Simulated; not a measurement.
## AgBr: what the settings do to the optical spectrum

Settings are changed, step by step, from a base run on AgBr. The cell comes from an older database entry, whose edges can differ from later determinations, mostly by under a per cent.

Main program and level: unnamed code; DFT, PBE, plane-wave PAW, default files, scalar-relativistic, independent-particle optical response without local fields.

The database entry behind the starting cell differs from later determinations by our own check (about 0.6 % short of the room-temperature cell), so it need not match the best structure at ambient conditions.

In doubt: masses and optical values from hybrid runs of this build are listed as unsure, which bears on optical spectra.

## 1. The starting structure

The structure is cubic, space group Fm-3m (No. 225). The conventional cell has a = 5.740 Å, b = 5.740 Å, c = 5.740 Å, α = 90.00°, β = 90.00°, γ = 90.00°. Ag has 6 Br at 2.87 Å nearest. Nearest to Br lie 6 Ag at 2.87 Å. Farther neighbours and most contacts between anions are not listed.

## 2. Spectrum

The spectrum is a sum over vertical transitions between filled and empty bands at the fixed density, so many empty bands are needed.

input.yaml reads:

```yaml
crystal:
  lattice:
    - [0.0, 2.87015, 2.87015]
    - [2.87015, 0.0, 2.87015]
    - [2.87015, 2.87015, 0.0]
  atoms:
    - { symbol: Ag, position: [0.0, 0.0, 0.0] }
    - { symbol: Br, position: [0.5, 0.5, 0.5] }
kpoints:
  mp_grid: { grid: [7, 7, 7] }
scf:
  occupations: { method: fixed }
hamiltonian:
  xc: pbe
  pseudopotentials: { kind: paw }
output:
  optics:
    e_range: [0, 20]
    de: 0.05
    sigma: 0.1
    nscf_kmesh: { grid: [8, 8, 8] }
    bands: { spectra_wanted_up_to: 20 }
```

On the command line:

```
$ dft run input.yaml --threads 4 --pin off --max-ram 8192MiB --backend cpu --events-out ev --progress --plain --runs-dir out
```

Numbers of over 12 decimals in the logs are rounded to 6 here.

The log of the run:

```text
[...]
Crystal: 2 atoms, lattice volume = 47.287 Å³
Basis set: ecut = 420 eV, 941 PW (Γ)
Bands: 17, of which v1, the nominal top of the filled ones, is band 13 counted from 1 (12 counted from 0)
[...]
Space group: Fm-3m (ITA 225), of the structure as read, at distance tolerance 3.6e-5 Å
k-points: 20 of 343
[...]
preconditioner: auto → none  [insulator: Δε(μ)=0.743 eV  Ē_g=10.606 eV  n_scr=14 (ndim 8)  ℏωp=22.9 eV  f_vac=0.022  ε∞_Penn≈5.7]
[...]
SCF 1 converged in 7 iterations: F = -10374.348644 eV  dr2 = 1.25e-12
[...]
SCF converged after 7 iterations
Free energy (F): -10374.348644 eV
[...]
Fermi energy:    8.135042 eV
[...]
(head of the table of spectra)
# eps_inf(xx yy zz) = 6.407403 6.407403 6.407403
# eps_inf_bands = all
# eps_inf_summed_bands(xx yy zz) = 6.317837 6.317837 6.317837
# eps_inf_completed(xx yy zz) = 6.407403 6.407403 6.407403
# k_sum = mesh_cells
# eps2_relative_error = 0.0012
# eps_inf_relative_error = 0.0037
# f_sum_n_eff(xx yy zz) = 15.389095 15.389095 15.389095 of n_electrons = 26.000000
# f_sum_n_eff_momentum_only(xx yy zz) = 11.714852 11.714852 11.714852
# n_bands = 38
# n_bands_set_by = photon_energy
# valid_up_to_ev = 31.957784
# evaluated_top_ev = 127.100000
# all_electron_strengths = true
# band_completion = completed
# lanczos_steps = 7
# wanted_up_to_ev = 20.000000
# change_inside_cells = 0.0003 (estimated)
```

It took 4.3 s on 4 threads of Intel Xeon Platinum 8375C at 2.90GHz (Ice Lake), shared host; peak memory 0.69 GiB.

Read-outs, printed or worked out from the files:

| Property | Result |
| --- | --- |
| electronic dielectric constant ε∞, mean over x, y and z (by symmetry where fewer were run) | 6.407 |
| absorption onset, first axis (α over 10⁴ cm⁻¹, or the direct gap if that lies higher) | 2.607 eV |
| main peak of Im epsilon, first axis | 4.490 eV |
| photocurrent from vertical transitions in a film 500 nm thick on a perfect mirror (two passes), AM1.5G, no front reflection, all carriers collected | 4.934 mA/cm² |
| least direct gap on the mesh | 2.607 eV |
| bands summed | 38 |
| spectra valid up to | 31.96 eV |
| program's estimate of the k-sum error in Im epsilon | 0.12 % |
| electrons in the f-sum | 15.39 |

The Im ε, any direction by photon energy; read off at these points:

| photon energy (eV) | Im ε, any direction |
| --- | --- |
| 2.00 | 0 |
| 2.50 | 0.0593 |
| 3.00 | 2.31 |
| 3.50 | 3.20 |
| 4.00 | 8.55 |
| 4.50 | 13.3 |
| 5.00 | 8.45 |
| 5.50 | 4.25 |
| 5.90 | 5.24 |
| 6.00 | 5.09 |
| 6.50 | 3.84 |
| 7.00 | 3.61 |
| 7.50 | 4.45 |
| 7.80 | 5.49 |
| 8.00 | 5.36 |
| 8.50 | 4.33 |
| 9.00 | 3.53 |
| 9.50 | 3.73 |
| 10.00 | 3.83 |
| 10.50 | 3.87 |
| 11.00 | 2.98 |
| 11.50 | 2.61 |
| 12.00 | 2.33 |
| 12.50 | 1.44 |
| 13.00 | 1.06 |
| 13.50 | 0.992 |
| 14.00 | 1.02 |
| 14.50 | 1.01 |
| 15.00 | 1.09 |
| 15.50 | 1.16 |
| 16.00 | 1.15 |
| 16.50 | 0.913 |
| 17.00 | 0.945 |
| 17.50 | 1.16 |
| 18.00 | 1.09 |
| 18.50 | 0.988 |
| 19.00 | 0.942 |
| 19.50 | 0.950 |
| 20.00 | 0.784 |

The most distinct maxima of the Im ε, any direction lie at 4.50 and 7.80 eV, the highest at 4.5 eV. 

## 3. Base functional on a coarse mesh, 7×7×7

A hybrid is affordable only on a coarse mesh and without interpolation, so the base functional is run as a yardstick in that way too.

input.yaml, the sections that differ from step 2:

```yaml
kpoints:
  mp_grid: { grid: [5, 5, 5] }
scf:
  occupations: { method: fixed }
  n_extra_bands: 12
output:
  optics:
    e_range: [0, 12]
    de: 0.05
    sigma: 0.2
    nscf_kmesh: { grid: [7, 7, 7] }
    kdotp_interpolation: "off"
    bands: scf
# crystal, hamiltonian: as in step 2
```

The log of the run:

```text
[...]
Crystal: 2 atoms, lattice volume = 47.287 Å³
Basis set: ecut = 420 eV, 941 PW (Γ)
Bands: 25, of which v1, the nominal top of the filled ones, is band 13 counted from 1 (12 counted from 0)
[...]
k-points: 10 of 125
[...]
SCF 1 converged in 7 iterations: F = -10374.343832 eV  dr2 = 6.39e-12
[...]
SCF converged after 7 iterations
Free energy (F): -10374.343832 eV
[...]
Fermi energy:    8.069995 eV
[...]
(head of the table of spectra)
# eps_inf(xx yy zz) = 6.243716 6.243716 6.243716
# eps_inf_bands = summed_by_request
# eps_inf_summed_bands(xx yy zz) = 6.243716 6.243716 6.243716
# k_sum = mesh_points (output.optics.kdotp_interpolation: off)
# eps_inf_relative_error = 0.0115
# f_sum_n_eff(xx yy zz) = 11.025621 11.025621 11.025621 of n_electrons = 26.000000
# f_sum_n_eff_momentum_only(xx yy zz) = 8.951839 8.951839 8.951839
# n_bands = 25
# valid_up_to_ev = 19.501841
# evaluated_top_ev = 116.050000
# all_electron_strengths = true
```

Run time: 1.1 s. Hardware: 4 threads; peak memory 0.34 GiB; 2.8 s of CPU time.

This step gave:

```
electronic dielectric constant ε∞, mean over x, y and z (by symmetry where fewer were run) : 6.244
least direct gap on the mesh                                                               : 2.604 eV
bands summed                                                                               : 25
spectra valid up to                                                                        : 19.50 eV
electrons in the f-sum                                                                     : 11.03
```

The sum runs over mesh points 0.27 Å⁻¹ apart with no interpolation, so peaks are partly noise of the mesh and static values carry its error.

The runs together. Table of Im ε by photon energy; read off at these points:

| photon energy (eV) | base run | base functional on a coarse mesh, 7×7×7 |
| --- | --- | --- |
| 2.00 | 0 | 1.3e-4 |
| 2.50 | 0.0593 | 0.928 |
| 3.00 | 2.31 | 3.42 |
| 3.50 | 3.20 | 3.26 |
| 4.00 | 8.55 | 6.12 |
| 4.35 | 12.1 | 14.2 |
| 4.50 | 13.3 | 12.4 |
| 5.00 | 8.45 | 8.72 |
| 5.50 | 4.25 | 2.19 |
| 5.90 | 5.24 | 6.30 |
| 6.00 | 5.09 | 6.35 |
| 6.50 | 3.84 | 4.49 |
| 7.00 | 3.61 | 3.30 |
| 7.50 | 4.45 | 5.76 |
| 7.80 | 5.49 | 4.03 |
| 8.00 | 5.36 | 5.67 |
| 8.50 | 4.33 | 4.70 |
| 9.00 | 3.53 | 3.40 |
| 9.50 | 3.73 | 3.78 |
| 10.00 | 3.83 | 3.59 |
| 10.50 | 3.87 | 3.91 |
| 11.00 | 2.98 | 2.67 |
| 11.50 | 2.61 | 2.42 |
| 12.00 | 2.33 | 1.94 |
| 12.50 | 1.44 | - |
| 13.00 | 1.06 | - |
| 13.50 | 0.992 | - |
| 14.00 | 1.02 | - |
| 14.50 | 1.01 | - |
| 15.00 | 1.09 | - |
| 15.50 | 1.16 | - |
| 16.00 | 1.15 | - |
| 16.50 | 0.913 | - |
| 17.00 | 0.945 | - |
| 17.50 | 1.16 | - |
| 18.00 | 1.09 | - |
| 18.50 | 0.988 | - |
| 19.00 | 0.942 | - |
| 19.50 | 0.950 | - |
| 20.00 | 0.784 | - |

ε∞ goes from 6.41 to 6.24 and the least direct gap hardly moves (2.607 to 2.604 eV), in 25 % of the base run's time. The lines are 0.2 eV wide here and 0.1 eV there, which moves peaks by itself. This run lacks the estimate for the higher bands; the summed bands alone gave 6.32 in the other.

## 4. Hybrid HSE06

With a share of exact exchange the empty bands move up; the electron-hole attraction is still left out at this level.

This step: DFT, HSE06, plane-wave PAW, default files, scalar-relativistic, independent-particle optical response without local fields.

input.yaml: that of step 3 with these lines changed.

```diff
@@ -14,3 +14,3 @@
 hamiltonian:
-  xc: pbe
+  xc: hse06
   pseudopotentials: { kind: paw }
@@ -22,3 +22,2 @@
     nscf_kmesh: { grid: [7, 7, 7] }
-    kdotp_interpolation: "off"
     bands: scf
```

The log of the run:

```text
[...]
Crystal: 2 atoms, lattice volume = 47.287 Å³
Basis set: ecut = 420 eV, 941 PW (Γ)
Bands: 25, of which v1, the nominal top of the filled ones, is band 13 counted from 1 (12 counted from 0)
[...]
k-points: 10 of 125
[...]
SCF 3 converged in 7 iterations: F = -10379.727062 eV  dr2 = 1.16e-12
[...]
SCF 4 converged in 3 iterations: F = -10379.727062 eV  dr2 = 8.48e-12
[...]
Free energy (F): -10379.727062 eV
[...]
Fermi energy:    7.158906 eV
[...]
(head of the table of spectra)
# eps_inf(xx yy zz) = 4.588470 4.588470 4.588470
# eps_inf_bands = summed_by_request
# eps_inf_summed_bands(xx yy zz) = 4.588470 4.588470 4.588470
# k_sum = mesh_points (a hybrid's exchange is known at the k-points alone)
# f_sum_n_eff(xx yy zz) = 12.118186 12.118186 12.118186 of n_electrons = 26.000000
# f_sum_n_eff_momentum_only(xx yy zz) = 7.934384 7.934384 7.934384
# n_bands = 25
# valid_up_to_ev = 14.584368
# evaluated_top_ev = 122.300000
# all_electron_strengths = true
```

It took 3.1 min on 4 threads; peak memory 1 GiB.

Read-outs, printed or worked out from the files:

- electronic dielectric constant ε∞, mean over x, y and z (by symmetry where fewer were run): 4.588
- least direct gap on the mesh: 3.860 eV
- spectra valid up to: 14.58 eV
- electrons in the f-sum: 12.12

The sum runs over mesh points 0.27 Å⁻¹ apart with no interpolation, so peaks are partly noise of the mesh and static values carry its error.

The Im ε has structure finer than the step of the table below, so its rows give means over 0.25 eV, whole bins alone (the curve runs from 0 to 12 eV). Peaks (eV: height): yardstick 4.350: 14.2, 5.950: 6.46, 7.500: 5.76, 8.050: 5.70; hybrid HSE06 5.100: 4.58, 5.950: 13.3, 7.550: 7.88, 8.950: 5.24, 9.950: 5.23.

The runs together. Im ε against photon energy; means over each step:

| photon energy (eV) | yardstick | hybrid HSE06 |
| --- | --- | --- |
| 2.00 | 8.1e-4 | 0 |
| 2.25 | 0.0975 | 0 |
| 2.50 | 0.867 | 0 |
| 2.75 | 1.15 | 0 |
| 3.00 | 3.15 | 0 |
| 3.25 | 3.12 | 4.1e-4 |
| 3.50 | 3.33 | 0.0526 |
| 3.75 | 5.71 | 0.493 |
| 4.00 | 6.60 | 0.538 |
| 4.25 | 11.9 | 1.57 |
| 4.50 | 12.7 | 2.23 |
| 4.75 | 12.3 | 2.20 |
| 5.00 | 8.55 | 3.96 |
| 5.25 | 2.70 | 3.42 |
| 5.50 | 2.30 | 4.08 |
| 5.75 | 4.66 | 9.24 |
| 6.00 | 6.13 | 12.4 |
| 6.25 | 5.50 | 8.47 |
| 6.50 | 4.56 | 5.45 |
| 6.75 | 3.44 | 3.41 |
| 7.00 | 3.24 | 2.03 |
| 7.25 | 3.80 | 2.56 |
| 7.50 | 5.42 | 7.05 |
| 7.75 | 4.21 | 5.57 |
| 8.00 | 5.37 | 3.39 |
| 8.25 | 4.50 | 3.48 |
| 8.50 | 4.57 | 2.66 |
| 8.75 | 3.85 | 3.57 |
| 9.00 | 3.50 | 4.65 |
| 9.25 | 4.02 | 2.86 |
| 9.50 | 3.85 | 4.35 |
| 9.75 | 3.96 | 4.60 |
| 10.00 | 3.67 | 4.97 |
| 10.25 | 4.28 | 3.87 |
| 10.50 | 3.92 | 4.20 |
| 10.75 | 3.03 | 4.54 |
| 11.00 | 2.74 | 3.61 |
| 11.25 | 3.08 | 2.85 |
| 11.50 | 2.47 | 3.06 |
| 11.75 | 2.05 | 2.81 |

Against “base functional on a coarse mesh, 7×7×7”: ε∞ goes from 6.24 to 4.59 and the least direct gap goes from 2.60 to 3.86 eV, at 170 times that run's time.

## 5. Functional LDA

Another local or semilocal functional on the same cell shows how much of the result is the choice of functional.

This step: DFT, LDA, plane-wave PAW, default files, scalar-relativistic, independent-particle optical response without local fields.

input.yaml reads:

```yaml
crystal:
  lattice:
    - [0.0, 2.87015, 2.87015]
    - [2.87015, 0.0, 2.87015]
    - [2.87015, 2.87015, 0.0]
  atoms:
    - { symbol: Ag, position: [0.0, 0.0, 0.0] }
    - { symbol: Br, position: [0.5, 0.5, 0.5] }
kpoints:
  mp_grid: { grid: [7, 7, 7] }
scf:
  occupations: { method: fixed }
hamiltonian:
  xc: lda
  pseudopotentials: { kind: paw }
output:
  optics:
    e_range: [0, 20]
    de: 0.05
    sigma: 0.1
    nscf_kmesh: { grid: [8, 8, 8] }
    bands: { spectra_wanted_up_to: 20 }
```

The log of the run:

```text
[...]
Crystal: 2 atoms, lattice volume = 47.287 Å³
Basis set: ecut = 420 eV, 941 PW (Γ)
Bands: 17, of which v1, the nominal top of the filled ones, is band 13 counted from 1 (12 counted from 0)
[...]
k-points: 20 of 343
[...]
SCF 1 converged in 8 iterations: F = -10152.417100 eV  dr2 = 7.44e-13
[...]
SCF converged after 8 iterations
Free energy (F): -10152.417100 eV
[...]
Fermi energy:    7.805236 eV
[...]
(head of the table of spectra)
# eps_inf(xx yy zz) = 6.939801 6.939801 6.939801
# eps_inf_bands = all
# eps_inf_summed_bands(xx yy zz) = 6.850843 6.850843 6.850843
# eps_inf_completed(xx yy zz) = 6.939801 6.939801 6.939801
# k_sum = mesh_cells
# eps2_relative_error = 0.0012
# eps_inf_relative_error = 0.0037
# f_sum_n_eff(xx yy zz) = 15.453462 15.453462 15.453462 of n_electrons = 26.000000
# f_sum_n_eff_momentum_only(xx yy zz) = 11.766531 11.766531 11.766531
# n_bands = 38
# n_bands_set_by = photon_energy
# valid_up_to_ev = 31.706162
# evaluated_top_ev = 126.900000
# all_electron_strengths = true
# band_completion = completed
# lanczos_steps = 7
# wanted_up_to_ev = 20.000000
# change_inside_cells = 0.0003 (estimated)
```

The job ended after 4.3 s (4 threads; peak memory 0.69 GiB; 15 s of CPU time).

This step gave:

```
electronic dielectric constant ε∞, mean over x, y and z (by symmetry where fewer were run)                                                          : 6.940
absorption onset, first axis (α over 10⁴ cm⁻¹, or the direct gap if that lies higher)                                                               : 2.309 eV
main peak of Im epsilon, first axis                                                                                                                 : 4.305 eV
photocurrent from vertical transitions in a film 500 nm thick on a perfect mirror (two passes), AM1.5G, no front reflection, all carriers collected : 8.727 mA/cm²
least direct gap on the mesh                                                                                                                        : 2.309 eV
bands summed                                                                                                                                        : 38
spectra valid up to                                                                                                                                 : 31.71 eV
electrons in the f-sum                                                                                                                              : 15.45
```

The runs together. The Im ε by photon energy; read off at these points:

| photon energy (eV) | base run | functional LDA |
| --- | --- | --- |
| 2.00 | 0 | 0 |
| 2.50 | 0.0593 | 1.74 |
| 3.00 | 2.31 | 2.99 |
| 3.50 | 3.20 | 4.80 |
| 4.00 | 8.55 | 11.6 |
| 4.30 | 11.6 | 14.5 |
| 4.50 | 13.3 | 12.7 |
| 5.00 | 8.45 | 4.90 |
| 5.50 | 4.25 | 4.55 |
| 5.90 | 5.24 | 5.00 |
| 6.00 | 5.09 | 4.69 |
| 6.50 | 3.84 | 3.47 |
| 7.00 | 3.61 | 3.75 |
| 7.50 | 4.45 | 5.29 |
| 7.80 | 5.49 | 5.45 |
| 8.00 | 5.36 | 5.02 |
| 8.50 | 4.33 | 3.92 |
| 9.00 | 3.53 | 3.88 |
| 9.50 | 3.73 | 3.48 |
| 10.00 | 3.83 | 4.18 |
| 10.50 | 3.87 | 3.16 |
| 11.00 | 2.98 | 2.94 |
| 11.50 | 2.61 | 2.33 |
| 12.00 | 2.33 | 2.22 |
| 12.50 | 1.44 | 1.21 |
| 13.00 | 1.06 | 1.04 |
| 13.50 | 0.992 | 0.960 |
| 14.00 | 1.02 | 1.02 |
| 14.50 | 1.01 | 0.991 |
| 15.00 | 1.09 | 1.11 |
| 15.50 | 1.16 | 1.15 |
| 16.00 | 1.15 | 1.10 |
| 16.50 | 0.913 | 0.937 |
| 17.00 | 0.945 | 0.987 |
| 17.50 | 1.16 | 1.18 |
| 18.00 | 1.09 | 1.06 |
| 18.50 | 0.988 | 0.982 |
| 19.00 | 0.942 | 0.949 |
| 19.50 | 0.950 | 0.992 |
| 20.00 | 0.784 | 0.776 |

ε∞ goes from 6.41 to 6.94, the least direct gap goes from 2.61 to 2.31 eV, the onset goes from 2.61 to 2.31 eV and the main peak goes from 4.49 to 4.30 eV, at about the same cost.

(Continued in part 2 of 2.)

[Logs are printed without paths, hosts, clocks, repeated set-up lines and the standing remarks that a program may print on its own settings, such as how far it seeks lower states.]

[Hosts, paths, dates, database ids (printed as entryN), source tags and the programs' standing remarks are cut or masked in the printed files.]
